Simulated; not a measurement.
# V_Zn-H2 in ZnO (P6_3mc), charge +1, part 2 of 2

How does the lattice of ZnO (P6_3mc) respond to V_Zn-H2 at charge +1, and which states lie at the filling edge? The model is a cell of 72 host atoms with 1 Zn taken out and 2 H put in.

Plane-wave PAW DFT, r2SCAN; relaxation and single points of a defect supercell at fixed charge in a uniform background.

So far. Step 2 (Relaxation, r2SCAN): Neighbours of the added atoms: H72: O42 0.97, H73 1.94, O39 2.40 Å; H73: O11 0.97, H72 1.94, O39 2.39 Å.

## Step 3: Levels and charges at this geometry

Level of this step: plane-wave PAW DFT, r2SCAN; single point of a charged defect supercell on the structure relaxed with r2SCAN; PAW set soft_1.

Defect states can disperse in a cell of this size, so the energy is taken again at a 2×2×2 shifted mesh, on the relaxed structure. This run also reports how far each state near the gap is spread, and the spin density at the nuclei.

The sampling is now a 2×2×2 shifted mesh.

The input, qp1_M1.point/input.yaml:

```yaml
crystal:
  checkpoint: "../qp1_M1.relax.run"
  host: checkpoint
total_charge: 1
basis:
  ecutwfc: 500
  xc_grid: 2
hamiltonian:
  xc: r2scan
  pseudopotentials: { kind: paw, paw: { folder: soft_1 } }
kpoints:
  mp_grid: { grid: [2, 2, 2], shift: [0.5, 0.5, 0.5] }
magnetization:
  spin_polarized: true
  initial_magnetization: 1
  spin_locking: { lock_magnetization: hard }
scf:
  occupations: { method: fermi_dirac, width: 0.01 }
  max_iter: 100
output:
  forces: true
  eigenvalues: true
  charged_corrections:
    epsilon: [5.3, 5.3, 5.34]
    static_epsilon: [10.07, 10.07, 10.93]
    defect_position: [0.444444, 0.555556, 0.500209]
  eigenstates: { localisation: true }
  populations: true
  efg: {}
checkpoint:
  read: "../qp1_M1.relax.run"
  write: "../qp1_M1.point.run"
  compress: false
  write_wavefunctions: false
  write_every: 100000
```

Command:

```
dft run input.yaml --threads 8 --pin off --max-ram 15073MiB --backend cpu --events-out ev --progress --plain --runs-dir out
```

Numbers of over 12 decimals in the logs are rounded to 6 here.

Log:

```text
[...]
crystal.checkpoint: the structure is that of <dir>, a `relax` run, at its step 5: its result, under r2scan at a charge of 1 e; 73 atoms read, 0 with a starting moment; crystal.structure_sha256 for this input is
[...]
Crystal: 73 atoms, lattice volume = 850.248 Å³
Basis set: ecut = 500 eV, 21561 PW (Γ), exchange–correlation on 144×144×160 points (8 copies of the dense FFT grid, shifted against one another)
Bands: 392, of which v1, the nominal top of the filled ones, is band 319 counted from 1 (318 counted from 0)
Symmetry: 1 space group operations
[...]
k-points: 4 of 8 (time reversal used)
[...]
Stability of the state it starts from, as read at its close in the collinear treatment: not read, because the mixer in use, unlike msr1, does not test its closes by its own steps (another_mixer); its run was given moments
Starting moments: Σ|m| = 1 μB on 73 of 73 sites; this step starts from the density that it was given
[...]
SCF iter  12: F=-136929.386200 eV  HF=-136929.386200 eV  |F-HF|=9.20e-9  |Δ(HF+E_count)|=   8.28e-8  Δρ=1.53e-6 (↑1.53e-6 ↓1.37e-6)  dr2=5.45e-8  dr2_τ=2.79e-10  dr2_m=3.02e-10  M=1.000 μB ∫|m|=1.226 μB  ethr=1.57e-11  ⟨swp⟩=5.9  Hψ=11667  notcnv=0
SCF 1 converged in 12 iterations: F = -136929.386200 eV  dr2 = 5.45e-8
[...]
this state was not tested for a lower state beside it, because the mixer in use, unlike msr1, does not test its closes by its own steps (another_mixer; see scf.mixing.algorithm and scf.lower_state_search)
SCF converged after 12 iterations
Magnetization: 1.0000 μB (319.0000 up, 318.0000 down)
Absolute magnetization: 1.2318 μB (∫|ρ↑−ρ↓|, with the PAW one-centre terms)
[...]
Per-site moments (μB) at R_I (Å): [(0.00558772, 0.811533), (0.00673029, 0.810166), (0.015351, 0.802851), [... 70 left out ...]
Free energy (F): -136929.386200 eV
[...]
Internal energy: -136929.381735 eV  (E = F + TS)
E sigma→0 (E₀):  -136929.383967 eV
Entropy (-TS):   -0.004465 eV (-0.061 meV/atom)
Fermi energy:    6.567637 (↑ 7.667545, ↓ 6.556374) eV
[...]
--- Forces (eV/Å), atoms counted from 1 ---
  atom   1  Zn     0.00181797     0.02380149    -0.00011888
  atom   2  Zn    -0.01199497     0.02535918     0.00727810
  [... 8 atoms left out ...]
  atom  11  O      0.00702619     0.00007827     0.01436323
  [... 1 atom left out ...]
  atom  13  Zn     0.03402178     0.04366232     0.01373065
  [... 19 atoms left out ...]
  atom  33  Zn     0.02129296    -0.00179227     0.06407428
  [... 1 atom left out ...]
  atom  35  O     -0.01428972    -0.01743859    -0.01386387
  [... 1 atom left out ...]
  atom  37  Zn    -0.02975244     0.01943483    -0.03847635
  [... 1 atom left out ...]
  atom  39  O     -0.00402252     0.04431326     0.04366187
  [... 2 atoms left out ...]
  atom  42  O     -0.00066660     0.00134871     0.01659445
  [... 1 atom left out ...]
  atom  44  Zn    -0.01923650    -0.07214086     0.00092118
  [... 27 atoms left out ...]
  atom  72  H      0.01383995    -0.00911917    -0.00153638
  atom  73  H      0.01320560    -0.00237986    -0.00652385
  max |Σ_I F_I| component: 1.33e-2 eV/Å
--- PAW observables at the nuclei: V_zz in 10²¹ V/m², potentials from the cell's mean, atoms counted from 1 ---
  [... 20 lines on atoms farther from the defect left out ...]
  atom  11  O  V_zz =    +9.745697   η = 0.0188   by run symmetry: allowed
            electrostatic potential = -622.518281 V   contact ρ = 2154.500555 e/Å³   contact ρ_s (e/Å³): all electrons -0.007753, valence -0.002207
  [... 2 lines on atoms farther from the defect left out ...]
  atom  13  Zn V_zz =    -2.288326   η = 0.3784   by run symmetry: allowed
[...]
atom  33  Zn V_zz =    -2.161900   η = 0.4759   by run symmetry: allowed
[...]
atom  35  O  V_zz =    -2.884605   η = 0.1809   by run symmetry: allowed
[...]
atom  37  Zn V_zz =    -3.325602   η = 0.3850   by run symmetry: allowed
[...]
atom  39  O  V_zz =    -3.728453   η = 0.2274   by run symmetry: allowed
[...]
atom  42  O  V_zz =    +9.748288   η = 0.0182   by run symmetry: allowed
[...]
atom  44  Zn V_zz =    -2.301044   η = 0.3748   by run symmetry: allowed
[...]
atom  72  H  V_zz =    +3.940851   η = 0.0365   by run symmetry: allowed
[...]
atom  73  H  V_zz =    +3.931293   η = 0.0373   by run symmetry: allowed
[...]
F Makov-Payne    = n/a  (the rows are of the electrons' constant alone; dft place-levels tells what screens the charge)
[...]
--- Band table (eV; the first three rows and the last of 8) ---
[...]
[... further k-points left out ...]
--- Löwdin populations: 73 sites ---
  site symbol       q [e]    m [muB]
     0     Zn     10.5107     0.0027
     1     Zn     10.5108     0.0033
  [... 8 atoms left out ...]
    10      O      7.0296     0.0026
  [... 1 atom left out ...]
    12     Zn     10.5047     0.0073
  [... 19 atoms left out ...]
    32     Zn     10.5016     0.0087
  [... 1 atom left out ...]
    34      O      7.2418     0.1054
  [... 1 atom left out ...]
    36     Zn     10.5055     0.0077
  [... 1 atom left out ...]
    38      O      7.2437     0.0826
  [... 2 atoms left out ...]
    41      O      7.0296     0.0025
  [... 1 atom left out ...]
    43     Zn     10.5060     0.0069
  [... 27 atoms left out ...]
    71      H      0.6130    -0.0010
    72      H      0.6133    -0.0010
  spilling = 0.009063 (of n_electrons = 637.000000)
```

The job ended after 4.1 min (8 threads of Arm Neoverse V2, shared host; peak memory 10 GiB).

Reading the cycles: dr2 is the Hartree energy of the density residual (eV), the measure of convergence; HF is the Harris–Foulkes estimate of the energy, which meets the free energy F at convergence.

Under r2SCAN at a 2×2×2 shifted mesh the largest force component on this structure is 0.07 eV/Å.

States next to the filling edge at the first k-point, on the run's own zero (eigenstates.tsv). The participation number counts the atoms that a state is spread over, of 73; bands count from 0.

| spin | band | energy (eV) | occupation | participation | largest share on | share |
| --- | --- | --- | --- | --- | --- | --- |
| down | 313 | 6.268 | 1.00 | 49.1 | O39 | 0.06 |
| down | 314 | 6.285 | 1.00 | 52.8 | O35 | 0.05 |
| down | 315 | 6.309 | 1.00 | 47.5 | O35 | 0.05 |
| down | 316 | 6.356 | 1.00 | 40.2 | O35 | 0.09 |
| down | 317 | 6.466 | 1.00 | 44.5 | O39 | 0.07 |
| down | 318 | 6.556 | 0.52 | 22.4 | O35 | 0.15 |
| down | 319 | 9.362 | 0.00 | 71.5 | O50 | 0.02 |
| down | 320 | 10.228 | 0.00 | 58.9 | O43 | 0.02 |
| down | 321 | 10.263 | 0.00 | 59.5 | Zn34 | 0.03 |
| down | 322 | 10.527 | 0.00 | 69.7 | O4 | 0.02 |
| down | 323 | 11.143 | 0.00 | 57.0 | O43 | 0.03 |
| up | 313 | 6.219 | 1.00 | 46.9 | O39 | 0.06 |
| up | 314 | 6.244 | 1.00 | 49.5 | O35 | 0.05 |
| up | 315 | 6.260 | 1.00 | 53.1 | O35 | 0.04 |
| up | 316 | 6.286 | 1.00 | 44.6 | O35 | 0.08 |
| up | 317 | 6.413 | 1.00 | 40.9 | O35 | 0.07 |
| up | 318 | 6.468 | 1.00 | 52.8 | O39 | 0.05 |
| up | 319 | 9.339 | 0.00 | 71.5 | O50 | 0.02 |
| up | 320 | 10.207 | 0.00 | 59.1 | O19 | 0.02 |
| up | 321 | 10.243 | 0.00 | 59.6 | Zn34 | 0.03 |
| up | 322 | 10.507 | 0.00 | 69.8 | O4 | 0.02 |
| up | 323 | 11.126 | 0.00 | 57.2 | O16 | 0.03 |

Valence electrons by atom (Löwdin), nearest atoms first, with the excess over far atoms of the same element, which can also hold differences between inequivalent host sites (the log counts sites from 0):

| atom | distance from the centre (Å) | electrons | excess |
| --- | --- | --- | --- |
| H72 | 1.07 | 0.613 | - |
| H73 | 1.07 | 0.613 | - |
| O39 | 1.93 | 7.244 | -0.058 |
| O35 | 1.98 | 7.242 | -0.060 |
| O11 | 2.02 | 7.030 | -0.272 |
| O42 | 2.02 | 7.030 | -0.272 |
| Zn37 | 3.09 | 10.506 | -0.005 |
| Zn44 | 3.16 | 10.506 | -0.004 |

The largest moments in the atoms' spheres: O35 0.09, O39 0.07, O63 0.03, O32 0.03, O38 0.03, O59 0.03 μB.

Contact couplings A = (2/3) μ0 ge μB gN μN ρs / (2S h), for each element's most abundant magnetic isotope:

| atom | isotope | distance from the centre (Å) | contact spin density (e/Å³) | A (MHz) |
| --- | --- | --- | --- | --- |
| Zn33 | 67Zn | 3.18 | -0.293 | -12.2 |
| Zn37 | 67Zn | 3.09 | -0.265 | -11.0 |
| Zn61 | 67Zn | 3.18 | -0.244 | -10.1 |
| Zn30 | 67Zn | 3.18 | -0.241 | -10.0 |
| Zn13 | 67Zn | 3.17 | -0.240 | -9.9 |
| Zn44 | 67Zn | 3.16 | -0.234 | -9.7 |
| O35 | 17O | 1.98 | 0.100 | -9.0 |
| O39 | 17O | 1.93 | 0.0829 | -7.4 |
| Zn57 | 67Zn | 6.10 | -0.176 | -7.3 |
| Zn26 | 67Zn | 6.11 | -0.173 | -7.2 |

From the caveats of place-levels on the r2SCAN run of this state at a 2×2×2 shifted mesh, each cut to its opening words:

- charge +1 (1 μB): it parts from the run at its places by a charge that spreads by about 3.1 Å along one vector (1.8 Å or more is wide), by its potential at epsilon [5.3, 5.3, [...]
- charge +1 (1 μB): a band-filling correction moves a carrier to the host's band edge, which changes its energy by -0.180 eV
- charge +1 (1 μB): its displacements don't fall off away from the defect: farther atoms stand 0.013 Å off the host's places
- charge +1 (1 μB): its moments are held at its close (magnetization.spin_locking), by a field of 0.011 eV a Bohr magneton, and its energy and levels are of the state that this [...]
- charge +1 (1 μB): flagged: stability check not made

## Step 4: What came out

```
charge                                                                 : +1
total moment                                                           : 1.00 μB, locked in the input
energy gained in the first finished relaxation of this state as set up : 1.83 eV, from the start as set up
largest displacement from the places given at the start                : 0.21 Å
atoms nearest to the centre                                            : H 1.07, H 1.07, O 1.93, O 1.98, O 2.02, O 2.02 Å
states at the filling edge                                             : filled in part
largest moment in an atom's sphere                                     : 0.09 μB on O35
```

**Reading.** At charge +1 the cell relaxes by 1.83 eV from its start (a figure that depends in part on that start) in its first finished relaxation; after the last one (r2SCAN) atoms stand up to 0.21 Å from the places given at the start. place-levels (r2SCAN) holds charge +1 at 1 μB, and puts (+1/0) at 0.00 eV (with band filling) above the valence top, with a gap of 1.23 eV. The energy fell by 1.830 eV from the randomly displaced start; against the sites as typed, H73 ends farthest off, by 0.21 Å, once the mean shift is taken out. Against a neutral run at the same places, place-levels reads the difference in charge as wide (3.13 Å where it is widest against the cell, wide from 1.81 Å); the carrier so read can be that of either run. Under r2SCAN at a 2×2×2 shifted mesh, some levels at the filling edge are filled in part, under a smearing of 0.01 eV. Under r2SCAN at a 2×2×2 shifted mesh, the place-levels run that reads this state adds a band-filling term of -0.18 eV, which it does where it finds carriers beyond a band edge of the host. Under r2SCAN the spin or a carrier reads as spread out; as far as it is, those hyperfine couplings shrink as the cell grows and aren't those of a centre alone. What this leaves open: r2SCAN makes the gap too small and tends to spread out bound carriers.

[Logs are printed without paths, hosts, clocks, repeated set-up lines and the standing remarks that a program may print on its own settings, such as how far it seeks lower states.]

[Hosts, paths, dates, database ids (printed as entryN), source tags and the programs' standing remarks are cut or masked in the printed files.]

[A defect's name tells the site on which it was built; relaxed atoms can leave that site.]

[For some hosts the program warned that the k-mesh of the response run may be too coarse for force constants and the static dielectric constant; such warnings are not shown here.]
